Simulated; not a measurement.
**SiC (P6_3mc): Li_Si, q = 0**

How does the lattice of SiC (P6_3mc) respond to Li_Si at charge 0, and which states lie at the filling edge? The model is a cell of 108 host atoms with 1 Si taken out and 1 Li put in.

Method: plane-wave PAW DFT, r2SCAN; relaxation and single points of a defect supercell.

### 1. The starting structure

The cell holds 108 atoms: 53 Si, 54 C and 1 Li. Its edges and angles: a = 9.236 Å, b = 9.236 Å, c = 15.108 Å, α = 90.0°, β = 90.0°, γ = 120.0°. It derives from SiC (space group P6_3mc). Nearest the centre at fractional (0.667, 0.667, 0.500): Li101 at 0.00 Å, C71 at 1.89 Å, C107 at 1.89 Å, C59 at 1.89 Å, C104 at 1.89 Å, Si77 at 3.08 Å, Si53 at 3.08 Å, Si5 at 3.08 Å.

Screening for the image-charge correction: ε∞ = (7.09, 7.09, 7.35), ε0 = (10.43, 10.43, 10.95), computed on the host (DFPT, PBEsol, on the r2SCAN cell), and a cell off the functional's own equilibrium shifts the ionic part.

The cell's shortest repeat is 9.2 Å.

Spin is on, and the cell's moment is fixed at 3 μB.

### 2. Relaxing the atoms, r2SCAN

Each atom starts 0.05 Å or so off its site in a random direction: a symmetric start keeps its symmetry, and would miss off-centre moves and Jahn–Teller distortions. Forces are taken at one point at (¼, ¼, ¼). The moment is locked at 3 μB to get this spin state; other moments, where tried, are runs of their own.

The input, q0_M3.relax/input.yaml:

```yaml
crystal:
  lattice:
    - [9.23599493, 0.0, 0.0]
    - [-4.61799746, 7.99860624, 0.0]
    - [0.0, 0.0, 15.1078644]
  atoms:
    - { symbol: Si, position: [0.11111111, 0.22222222, 0.8329854] }
    - { symbol: Si, position: [0.22222222, 0.11111111, 0.3329854] }
[... 2 atom lines left out ...]
    - { symbol: Si, position: [0.0, 0.0, 0.49972248] }
[... 2 atom lines left out ...]
    - { symbol: C, position: [0.0, 0.0, 0.37436694] }
[... 2 atom lines left out ...]
    - { symbol: C, position: [0.22222222, 0.11111111, 0.54152848] }
[... 2 atom lines left out ...]
    - { symbol: Si, position: [0.22222222, 0.44444444, 0.3329854] }
    - { symbol: Si, position: [0.22222222, 0.44444444, 0.66650102] }
[... 7 atom lines left out ...]
    - { symbol: C, position: [0.22222222, 0.44444444, 0.54152848] }
[... 5 atom lines left out ...]
    - { symbol: Si, position: [0.0, 0.66666667, 0.49972248] }
[... 2 atom lines left out ...]
    - { symbol: C, position: [0.0, 0.66666667, 0.37436694] }
    - { symbol: C, position: [0.11111111, 0.88888889, 0.70799668] }
[... 1 atom line left out ...]
    - { symbol: C, position: [0.22222222, 0.77777778, 0.54152848] }
[... 5 atom lines left out ...]
    - { symbol: Si, position: [0.33333333, 0.0, 0.49972248] }
[... 3 atom lines left out ...]
    - { symbol: C, position: [0.44444444, 0.22222222, 0.70799668] }
[... 1 atom line left out ...]
    - { symbol: C, position: [0.55555556, 0.11111111, 0.54152848] }
[... 2 atom lines left out ...]
    - { symbol: Si, position: [0.55555556, 0.44444444, 0.3329854] }
    - { symbol: Si, position: [0.55555556, 0.44444444, 0.66650102] }
[... 1 atom line left out ...]
    - { symbol: Si, position: [0.33333333, 0.33333333, 0.49972248] }
[... 2 atom lines left out ...]
    - { symbol: C, position: [0.33333333, 0.33333333, 0.37436694] }
    - { symbol: C, position: [0.44444444, 0.55555556, 0.70799668] }
    - { symbol: C, position: [0.55555556, 0.44444444, 0.20799668] }
    - { symbol: C, position: [0.55555556, 0.44444444, 0.54152848] }
[... 2 atom lines left out ...]
    - { symbol: Si, position: [0.55555556, 0.77777778, 0.3329854] }
    - { symbol: Si, position: [0.55555556, 0.77777778, 0.66650102] }
[... 1 atom line left out ...]
    - { symbol: Si, position: [0.33333333, 0.66666667, 0.49972248] }
[... 2 atom lines left out ...]
    - { symbol: C, position: [0.33333333, 0.66666667, 0.37436694] }
    - { symbol: C, position: [0.44444444, 0.88888889, 0.70799668] }
    - { symbol: C, position: [0.55555556, 0.77777778, 0.20799668] }
    - { symbol: C, position: [0.55555556, 0.77777778, 0.54152848] }
[... 2 atom lines left out ...]
    - { symbol: Si, position: [0.88888889, 0.11111111, 0.3329854] }
    - { symbol: Si, position: [0.88888889, 0.11111111, 0.66650102] }
[... 1 atom line left out ...]
    - { symbol: Si, position: [0.66666667, 0.0, 0.49972248] }
[... 2 atom lines left out ...]
    - { symbol: C, position: [0.66666667, 0.0, 0.37436694] }
[... 2 atom lines left out ...]
    - { symbol: C, position: [0.88888889, 0.11111111, 0.54152848] }
[... 2 atom lines left out ...]
    - { symbol: Si, position: [0.88888889, 0.44444444, 0.3329854] }
    - { symbol: Si, position: [0.88888889, 0.44444444, 0.66650102] }
[... 1 atom line left out ...]
    - { symbol: Si, position: [0.66666667, 0.33333333, 0.49972248] }
[... 2 atom lines left out ...]
    - { symbol: C, position: [0.66666667, 0.33333333, 0.37436694] }
    - { symbol: C, position: [0.77777778, 0.55555556, 0.70799668] }
[... 1 atom line left out ...]
    - { symbol: C, position: [0.88888889, 0.44444444, 0.54152848] }
[... 2 atom lines left out ...]
    - { symbol: Si, position: [0.88888889, 0.77777778, 0.3329854] }
    - { symbol: Si, position: [0.88888889, 0.77777778, 0.66650102] }
[... 1 atom line left out ...]
    - { symbol: Li, position: [0.66666667, 0.66666667, 0.49972248] }
[... 2 atom lines left out ...]
    - { symbol: C, position: [0.66666667, 0.66666667, 0.37436694] }
    - { symbol: C, position: [0.77777778, 0.88888889, 0.70799668] }
    - { symbol: C, position: [0.88888889, 0.77777778, 0.20799668] }
    - { symbol: C, position: [0.88888889, 0.77777778, 0.54152848] }
    - { symbol: C, position: [0.77777778, 0.88888889, 0.04152848] }
  host:
    repeats: [3, 3, 1]
    atoms:
      - { symbol: Si, position: [0.33333333, 0.66666667, 0.8329854] }
      - { symbol: Si, position: [0.66666667, 0.33333333, 0.3329854] }
      # ... 10 more atoms of the perfect host
basis:
  ecutwfc: 500
  xc_grid: 2
hamiltonian:
  xc: r2scan
  pseudopotentials: { kind: paw, paw: { folder: soft_1 } }
kpoints:
  mp_grid: { grid: [1, 1, 1], shift: [0.25, 0.25, 0.25] }
magnetization:
  spin_polarized: true
  initial_magnetization: 3
  spin_locking: { lock_magnetization: hard }
scf:
  occupations: { method: fixed }
  max_iter: 60
output:
  forces: true
  charged_corrections:
    epsilon: [7.09, 7.09, 7.35]
    static_epsilon: [10.43, 10.43, 10.95]
    defect_position: [0.666667, 0.666667, 0.499722]
relax:
  f_tol: 0.02
  max_steps: 80
  random_displacement: { amplitude: 0.05, seed: 145 }
checkpoint:
  write: "../q0_M3.relax.run"
  compress: false
  write_wavefunctions: true
  write_every: 100000
```

Started as:

```sh
$ dft run input.yaml --threads 4 --pin off --max-ram 15073MiB --backend cpu --events-out ev --progress --plain --runs-dir out
```

Numbers of over 12 decimals in the logs are rounded to 6 here.

What it wrote:

```text
[... repeated set-up lines and file paths are left out, and long positions are rounded to six places ...]
Warning: This run holds its total moment fixed (magnetization.spin_locking.lock_magnetization: hard) and mixes its density by anderson or broyden (scf.mixing.algorithm, typed or taken by auto). [...]
Engine: dft, aarch64-unknown-linux-gnu
Pseudopotentials: kind: paw
Pseudopotential: Si, paw, valence charge 4, recommended cutoff 500 eV (meta_gga), soft_1/Si.paw
Pseudopotential: C, paw, valence charge 4, recommended cutoff 500 eV (meta_gga), soft_1/C.paw
Pseudopotential: Li, paw, valence charge 3, recommended cutoff 500 eV (meta_gga), soft_1/Li.paw
Functional definition: r2SCAN
  parameter k0 = 0.174
  parameter k1 = 0.065
  parameter a1 = 4.9479
  exchange = r2scan_x(k0 = k0, k1 = k1, a1 = a1)
  correlation = r2scan_c
Crystal: 108 atoms, lattice volume = 1116.095 Å³
Basis set: ecut = 500 eV, 28399 PW (Γ), exchange–correlation on 144×144×240 points (8 copies of the dense FFT grid, shifted against one another)
Bands: 325, of which v1, the nominal top of the filled ones, is band 216 counted from 1 (215 counted from 0)
Symmetry: 1 space group operations
k-points: 1
Non-local potential: Si, projectors of the file, l = 0: 2, l = 1: 2, l = 2: 1
Non-local potential: C, projectors of the file, l = 0: 2, l = 1: 2, l = 2: 1
Non-local potential: Li, projectors of the file, l = 0: 3, l = 1: 2, l = 2: 1
PAW form: soft (Blöchl's): semilocal exchange-correlation on the pseudo side does not see the compensation charge
PAW frozen core: Si, regenerated for the run's functional (the file was generated under x = pbe(κ = 0.804, μ = 0.219515), c = pbe(β = 0.066725))
PAW frozen core: C, regenerated for the run's functional (the file was generated under x = pbe(κ = 0.804, μ = 0.219515), c = pbe(β = 0.066725))
PAW one-centre angular grid: Si, 302 points (default); XC on 160 Gauss nodes
PAW one-centre angular grid: C, 302 points (default); XC on 219 of its mesh's 2255 points in the sphere
PAW one-centre angular grid: Li, 302 points (default); XC on 295 of its mesh's 2161 points in the sphere
Initial density: superposition of atomic densities (chi_scale 0.1, normalization cell, long waves kept (reshape's long-wave potential 0.22 eV rms))
Starting moments: Σ|m| = 3 μB on 108 of 108 sites
Initial wavefunctions: pseudopotential atomic-orbital guess
Functional: x = r2scan, c = r2scan; τ floored in thin density (d = 2e-4 eV/Å³)
SCF iter   1: F=—  HF=-47764.590091 eV  |F-HF|=—  |Δ(HF+E_count)|=         —  Δρ=7.24e-2 (↑7.24e-2 ↓7.00e-2)  dr2=3.05e2  dr2_τ=7.29e0  dr2_m=5.53e-2  M=3.000 μB ∫|m|=3.002 μB  β_m=1.20  ethr=3.10e-3  ⟨swp⟩=5.0  Hψ=2214  notcnv=0  defer=210
preconditioner: auto → Resta (q_TF=auto, 2.328 Å⁻¹)  ε∞=3.9  [insulator: Δε(μ)=0.034 eV  Ē_g=13.610 eV  n_scr=244 (ndim 8)  ℏωp=23.0 eV  f_vac=0.000  ε∞_Penn≈3.9]
spin=Collinear: Resta preconditioning applied to the charge; magnetization (m = ρ↑ − ρ↓) channel mixes plain (no charge-response kernel on spin).
SCF iter   2: F=—  HF=-47707.829415 eV  |F-HF|=—  |Δ(HF+E_count)|=    5.68e1  Δρ=4.26e-2 (↑4.15e-2 ↓4.26e-2)  dr2=9.27e1  dr2_τ=4.56e-1  dr2_m=3.74e-1  M=3.000 μB ∫|m|=3.618 μB  β_m=1.20  ethr=3.10e-3  ⟨swp⟩=3.0  Hψ=1108  notcnv=0  defer=212  κ⁻¹=1.0e0(r=1)
SCF iter   3: F=—  HF=-47691.532634 eV  |F-HF|=—  |Δ(HF+E_count)|=    1.63e1  Δρ=1.91e-2 (↑1.91e-2 ↓1.88e-2)  dr2=1.37e1  dr2_τ=8.61e-2  dr2_m=1.12e-1  M=3.000 μB ∫|m|=3.660 μB  β_m=1.20  ethr=3.10e-3  ⟨swp⟩=3.5  Hψ=999  notcnv=0  defer=215  κ⁻¹=1.3e-1(r=2)
SCF iter   4: F=—  HF=-47691.968142 eV  |F-HF|=—  |Δ(HF+E_count)|=   4.36e-1  Δρ=1.07e-2 (↑1.07e-2 ↓1.06e-2)  dr2=2.87e0  dr2_τ=1.73e-2  dr2_m=1.39e-2  M=3.000 μB ∫|m|=3.513 μB  β_m=1.20  ethr=3.10e-3  ⟨swp⟩=2.5  Hψ=892  notcnv=0  defer=214  κ⁻¹=1.0e-2(r=3)
SCF iter   5: F=—  HF=-47692.378289 eV  |F-HF|=—  |Δ(HF+E_count)|=   4.10e-1  Δρ=5.94e-3 (↑5.80e-3 ↓5.94e-3)  dr2=9.10e-1  dr2_τ=5.50e-3  dr2_m=4.72e-3  M=3.000 μB ∫|m|=3.375 μB  β_m=1.20  ethr=6.65e-4  ⟨swp⟩=2.5  Hψ=612  notcnv=0  defer=215  κ⁻¹=3.0e-3(r=4)
SCF iter   6: F=—  HF=-47692.536507 eV  |F-HF|=—  |Δ(HF+E_count)|=   1.58e-1  Δρ=1.11e-3 (↑1.11e-3 ↓1.11e-3)  dr2=3.37e-2  dr2_τ=4.73e-4  dr2_m=3.71e-3  M=3.000 μB ∫|m|=3.394 μB  β_m=1.20  ethr=2.11e-4  ⟨swp⟩=3.0  Hψ=877  notcnv=0  defer=215  κ⁻¹=4.4e-4(r=5)
SCF iter   7: F=—  HF=-47692.550432 eV  |F-HF|=—  |Δ(HF+E_count)|=   1.39e-2  Δρ=7.09e-4 (↑6.28e-4 ↓7.09e-4)  dr2=1.70e-2  dr2_τ=1.23e-4  dr2_m=3.83e-4  M=3.000 μB ∫|m|=3.356 μB  β_m=1.20  ethr=7.81e-6  ⟨swp⟩=2.5  Hψ=790  notcnv=0  defer=215  κ⁻¹=4.5e-5(r=6)
SCF iter   8: F=—  HF=-47692.552458 eV  |F-HF|=—  |Δ(HF+E_count)|=   2.03e-3  Δρ=3.72e-4 (↑3.72e-4 ↓3.67e-4)  dr2=4.03e-3  dr2_τ=3.55e-5  dr2_m=3.03e-5  M=3.000 μB ∫|m|=3.342 μB  β_m=1.20  ethr=3.93e-6  ⟨swp⟩=2.5  Hψ=853  notcnv=0  defer=215  κ⁻¹=1.7e-5(r=7)
SCF iter   9: F=—  HF=-47692.553193 eV  |F-HF|=—  |Δ(HF+E_count)|=   7.35e-4  Δρ=2.26e-4 (↑2.10e-4 ↓2.26e-4)  dr2=1.38e-3  dr2_τ=1.14e-5  dr2_m=3.55e-5  M=3.000 μB ∫|m|=3.343 μB  β_m=1.20  ethr=9.35e-7  ⟨swp⟩=2.5  Hψ=1039  notcnv=0  defer=215  κ⁻¹=2.9e-6(r=8)
SCF iter  10: F=—  HF=-47692.553488 eV  |F-HF|=—  |Δ(HF+E_count)|=   2.95e-4  Δρ=1.44e-4 (↑1.33e-4 ↓1.44e-4)  dr2=5.58e-4  dr2_τ=3.77e-6  dr2_m=9.12e-6  M=3.000 μB ∫|m|=3.343 μB  β_m=1.20  ethr=3.20e-7  ⟨swp⟩=2.0  Hψ=808  notcnv=0  defer=215  κ⁻¹=2.9e-6(r=8)
SCF iter  11: F=—  HF=-47692.553701 eV  |F-HF|=—  |Δ(HF+E_count)|=   2.14e-4  Δρ=4.09e-5 (↑3.51e-5 ↓4.09e-5)  dr2=3.89e-5  dr2_τ=7.10e-7  dr2_m=3.88e-6  M=3.000 μB ∫|m|=3.342 μB  β_m=1.20  ethr=1.30e-7  ⟨swp⟩=2.0  Hψ=868  notcnv=0  defer=215  κ⁻¹=4.7e-6(r=8)
SCF iter  12: F=—  HF=-47692.553723 eV  |F-HF|=—  |Δ(HF+E_count)|=   2.19e-5  Δρ=2.20e-5 (↑1.63e-5 ↓2.20e-5)  dr2=1.49e-5  dr2_τ=1.33e-7  dr2_m=8.15e-7  M=3.000 μB ∫|m|=3.343 μB  β_m=1.20  ethr=2.32e-9  ⟨swp⟩=4.0  Hψ=1768  notcnv=0  κ⁻¹=5.1e-6(r=8)
SCF iter  13: F=-47692.553723 eV  HF=-47692.553724 eV  |F-HF|=7.02e-7  |Δ(HF+E_count)|=   8.64e-7  Δρ=8.44e-6 (↑7.80e-6 ↓8.44e-6)  dr2=1.87e-6  dr2_τ=1.47e-8  dr2_m=5.80e-8  M=3.000 μB ∫|m|=3.344 μB  ethr=2.32e-9  ⟨swp⟩=4.0  Hψ=1585  notcnv=0
SCF 1 converged in 13 iterations: F = -47692.553723 eV  dr2 = 1.87e-6
  greatest PAW one-centre occupation: 1.000 electrons in one spin orbital (limit 2), on the Li atom at site 100 (counted from 0), in its partial waves of l = 0
relax step   1: F+E_penalty+E_count = -47692.55372328 eV  Δ(F+E_penalty+E_count) = +0.000e0 eV  max|allowed force component| = 2.849e0 eV/Å  Δτ_max = 0.0000 Å  (13 SCF iters, dr2 threshold 1.00e-5 eV, accepted)
[...]
relax step   7: F+E_penalty+E_count = -47696.49135873 eV  Δ(F+E_penalty+E_count) = -4.246e-3 eV  max|allowed force component| = 2.727e-2 eV/Å  Δτ_max = 0.0101 Å  (8 SCF iters, dr2 threshold 1.07e-6 eV, accepted)
SCF iter   1: F=—  HF=-47696.491954 eV  |F-HF|=—  |Δ(HF+E_count)|=         —  Δρ=9.39e-5 (↑6.65e-5 ↓9.39e-5)  dr2=2.67e-4  dr2_τ=4.67e-5  dr2_m=1.90e-5  M=3.000 μB ∫|m|=3.371 μB  β_m=1.20  ethr=1.24e-6  ⟨swp⟩=4.5  Hψ=1069  notcnv=0  defer=215
SCF iter   2: F=—  HF=-47696.492036 eV  |F-HF|=—  |Δ(HF+E_count)|=   8.25e-5  Δρ=6.09e-5 (↑4.70e-5 ↓6.09e-5)  dr2=1.69e-4  dr2_τ=3.33e-7  dr2_m=2.08e-6  M=3.000 μB ∫|m|=3.372 μB  β_m=1.20  ethr=6.20e-8  ⟨swp⟩=2.0  Hψ=1097  notcnv=0  defer=213  κ⁻¹=1.0e0(r=1)
SCF iter   3: F=—  HF=-47696.492004 eV  |F-HF|=—  |Δ(HF+E_count)|=   3.25e-5  Δρ=3.07e-5 (↑3.07e-5 ↓2.91e-5)  dr2=4.96e-5  dr2_τ=1.87e-7  dr2_m=9.28e-8  M=3.000 μB ∫|m|=3.372 μB  β_m=1.20  ethr=3.93e-8  ⟨swp⟩=2.0  Hψ=790  notcnv=0  defer=206  κ⁻¹=3.5e-1(r=2)
SCF iter   4: F=—  HF=-47696.491564 eV  |F-HF|=—  |Δ(HF+E_count)|=   4.40e-4  Δρ=1.88e-5 (↑1.41e-5 ↓1.88e-5)  dr2=1.11e-5  dr2_τ=8.56e-8  dr2_m=4.88e-7  M=3.000 μB ∫|m|=3.372 μB  β_m=1.20  ethr=1.15e-8  ⟨swp⟩=2.5  Hψ=876  notcnv=0  defer=206  κ⁻¹=2.4e-2(r=3)
SCF iter   5: F=—  HF=-47696.491564 eV  |F-HF|=—  |Δ(HF+E_count)|=   5.84e-7  Δρ=1.04e-5 (↑9.76e-6 ↓1.04e-5)  dr2=4.44e-6  dr2_τ=1.63e-8  dr2_m=1.73e-8  M=3.000 μB ∫|m|=3.372 μB  β_m=1.20  ethr=2.57e-9  ⟨swp⟩=2.5  Hψ=825  notcnv=0  defer=206  κ⁻¹=1.0e-2(r=4)
SCF iter   6: F=—  HF=-47696.491564 eV  |F-HF|=—  |Δ(HF+E_count)|=   1.53e-7  Δρ=3.98e-6 (↑3.43e-6 ↓3.98e-6)  dr2=5.04e-7  dr2_τ=6.17e-9  dr2_m=2.97e-8  M=3.000 μB ∫|m|=3.372 μB  β_m=1.20  ethr=1.03e-9  ⟨swp⟩=2.0  Hψ=875  notcnv=0  defer=206  κ⁻¹=1.1e-3(r=5)
SCF iter   7: F=—  HF=-47696.491564 eV  |F-HF|=—  |Δ(HF+E_count)|=   1.31e-7  Δρ=2.44e-6 (↑2.23e-6 ↓2.44e-6)  dr2=2.09e-7  dr2_τ=1.52e-9  dr2_m=6.70e-9  M=3.000 μB ∫|m|=3.372 μB  β_m=1.20  ethr=1.17e-10  ⟨swp⟩=2.0  Hψ=875  notcnv=0  defer=206  κ⁻¹=4.3e-4(r=6)
SCF iter   8: F=-47696.491564 eV  HF=-47696.491564 eV  |F-HF|=9.55e-9  |Δ(HF+E_count)|=   6.43e-8  Δρ=9.86e-7 (↑8.58e-7 ↓9.86e-7)  dr2=2.56e-8  dr2_τ=1.65e-10  dr2_m=5.36e-10  M=3.000 μB ∫|m|=3.372 μB  ethr=2.32e-11  ⟨swp⟩=4.5  Hψ=1743  notcnv=0
SCF 8 converged in 8 iterations: F = -47696.491564 eV  dr2 = 2.56e-8
relax step   8: F+E_penalty+E_count = -47696.49156449 eV  Δ(F+E_penalty+E_count) = -2.058e-4 eV  max|allowed force component| = 8.587e-3 eV/Å  Δτ_max = 0.0034 Å  (8 SCF iters, accepted)
NSCF: frozen V_eff on 1 k-points
the band table was solved once a step of the walk had ended and its energy, with any forces and stress, was formed, with the checks that follow a solve (3436 applications of the Hamiltonian). They found nothing against the state; [...]
iter 1 solved again at ethr=5.92e-12 eV; its pass at ethr=3.10e-3 eV (dr2=2.55e-8 eV) is discarded
SCF iter   1: F=—  HF=-47696.491564 eV  |F-HF|=—  |Δ(HF+E_count)|=         —  Δρ=9.86e-7 (↑8.57e-7 ↓9.86e-7)  dr2=2.56e-8  dr2_τ=1.65e-10  dr2_m=5.37e-10  M=3.000 μB ∫|m|=3.372 μB  β_m=1.20  ethr=5.92e-12  ⟨swp⟩=1.0  Hψ=1806  notcnv=0
SCF iter   2: F=-47696.491564 eV  HF=-47696.491564 eV  |F-HF|=6.27e-9  |Δ(HF+E_count)|=   6.82e-9  Δρ=6.99e-7 (↑6.54e-7 ↓6.99e-7)  dr2=1.38e-8  dr2_τ=7.32e-11  dr2_m=4.28e-11  M=3.000 μB ∫|m|=3.372 μB  ethr=5.92e-12  ⟨swp⟩=3.0  Hψ=1103  notcnv=0
SCF 9 converged in 2 iterations: F = -47696.491564 eV  dr2 = 1.38e-8
NSCF: frozen V_eff on 1 k-points
the band table was solved once a step of the walk had ended and its energy, with any forces and stress, was formed, with the checks that follow a solve (2110 applications of the Hamiltonian). They found nothing against the state; [...]
SCF converged after 2 iterations
Stability not checked: this state was not tested for a lower state beside it, because the mixer in use, unlike msr1, does not test its closes by its own steps (another_mixer; see scf.mixing.algorithm and scf.lower_state_search)
Magnetization: 3.0000 μB (217.0000 up, 214.0000 down)
Absolute magnetization: 3.3786 μB (∫|ρ↑−ρ↓|, with the PAW one-centre terms)
Spin contamination: 0.0262 ħ² per cell (⟨S²⟩ above its minimum at these occupations)
Per-site moments (μB) at R_I (Å): [(9.466763127878894e-6, 0.776349), (-0.000600432, 0.775741), (-0.0010226, 0.776641), [... 105 left out ...]
Free energy (F): -47696.491564 eV
Harris-Foulkes:  -47696.491564 eV  (|F-HF|=6.27e-9)
Internal energy: -47696.491564 eV  (E = F + TS)
E sigma→0 (E₀):  -47696.491564 eV
Fermi energy:    9.207978 (↑ 9.207978, ↓ 9.168798) eV
--- Per-component energies (eV) ---
  E_band       = 1238.219624
  E_kinetic    = 7182.620031
  E_local      = -5293.538918  (includes V_loc(G=0)·N_el)
  E_nonlocal   = 2343.154619
  E_hartree    = 1778.362155
  E_xc         = -5432.512907
  E_vxc        = -6320.816167  (∫ρ·V_xc dr)
  E_paw        = -32981.223644  (= ΣΔE_a)
  E_vpaw       = -524.327137  (= ΣTr[D̂ρ^β])
  E_aug_tail   = 0.000916  (compensation charges beyond the density's cutoff)
  E_vtau       = 294.401982  (kinetic-family band-sum trace: ∫τ·v_τ [+ j·A + Jᵃ·Aᵃ] dr)
  E_ewald      = -15287.965073
  E_core_change = -5.388744  (= ΣΔE_core)
  E_smearing   = -0.000000  (= −TS)
  E_closure    = 0.000000  (closes the sum)
  Σ components = -47696.491564   (vs F -47696.491564, Δ=0.00e0)
--- Forces (eV/Å), atoms counted from 1 ---
  atom   1  Si     0.00002697    -0.00117715    -0.00031483
  atom   2  Si     0.00036075    -0.00197607    -0.00178646
  [... 2 atoms left out ...]
  atom   5  Si    -0.00329485    -0.00401203     0.00146468
  [... 23 atoms left out ...]
  atom  29  Si     0.00135151     0.00166120     0.00177201
  [... 23 atoms left out ...]
  atom  53  Si    -0.00641889    -0.00103389    -0.00050360
  [... 5 atoms left out ...]
  atom  59  C     -0.00069707    -0.00247902     0.00116620
  [... 5 atoms left out ...]
  atom  65  Si    -0.00278781     0.00456882     0.00324134
  [... 5 atoms left out ...]
  atom  71  C      0.00286789    -0.00096530    -0.00121377
  [... 5 atoms left out ...]
  atom  77  Si    -0.00201899    -0.00214293     0.00395796
  [... 23 atoms left out ...]
  atom 101  Li    -0.00863851    -0.00286362    -0.00432235
  [... 2 atoms left out ...]
  atom 104  C      0.00040566     0.00067828     0.00359009
  [... 2 atoms left out ...]
  atom 107  C      0.00480471     0.00423420     0.00072324
  [... 1 atom left out ...]
  max |Σ_I F_I| component: 8.15e-2 eV/Å
--- Band table (eV) ---
  k-point 0 ↑: bands = ["-36.1709", "-6.5619", "-6.2838", "-6.0973", [... 317 left out ...] "18.0506", "18.0736", "18.1092", "18.1460"]
  k-point 0 ↓: bands = ["-36.0988", "-6.5380", "-6.2483", "-6.0744", [... 317 left out ...] "18.0676", "18.0947", "18.1309", "18.1696"]
--- Relaxed structure (8 steps of the walk, 7 accepted, 0 SCFs on fresh bases) ---
  F+E_penalty+E_count = -47696.49156449 eV   max|allowed force component| = 8.587e-3 eV/Å
  atoms:
    - { symbol: Si, position: [0.111120, 0.222029, 0.832929] }
    - { symbol: Si, position: [0.221666, 0.111808, 0.332909] }
    [... 2 atoms left out ...]
    - { symbol: Si, position: [0.000339, 0.002396, 0.499596] }
    [... 23 atoms left out ...]
    - { symbol: Si, position: [-0.000614, 0.665294, 0.498992] }
    [... 23 atoms left out ...]
    - { symbol: Si, position: [0.331559, 0.333376, 0.499683] }
    [... 5 atoms left out ...]
    - { symbol: C, position: [0.543328, 0.421234, 0.546106] }
    [... 5 atoms left out ...]
    - { symbol: Si, position: [0.334366, 0.667002, 0.499450] }
    [... 5 atoms left out ...]
    - { symbol: C, position: [0.547587, 0.785806, 0.544363] }
    [... 5 atoms left out ...]
    - { symbol: Si, position: [0.666378, -0.000991, 0.499395] }
    [... 23 atoms left out ...]
    - { symbol: Li, position: [0.670251, 0.664370, 0.499808] }
    [... 2 atoms left out ...]
    - { symbol: C, position: [0.665685, 0.667747, 0.361220] }
    [... 2 atoms left out ...]
    - { symbol: C, position: [0.913167, 0.790619, 0.546254] }
    [... 1 atom left out ...]
```

Wall time 11 min (4 threads of Arm Neoverse V1, shared host); peak memory 5.3 GiB; 43 min of CPU time.

(Continued in part 2 of 2.)

[Logs are printed without paths, hosts, clocks, repeated set-up lines and the standing remarks that a program may print on its own settings, such as how far it seeks lower states.]

[Hosts, paths, dates, database ids (printed as entryN), source tags and the programs' standing remarks are cut or masked in the printed files.]

[A defect's name tells the site on which it was built; relaxed atoms can leave that site.]

[For some hosts the program warned that the k-mesh of the response run may be too coarse for force constants and the static dielectric constant; such warnings are not shown here.]
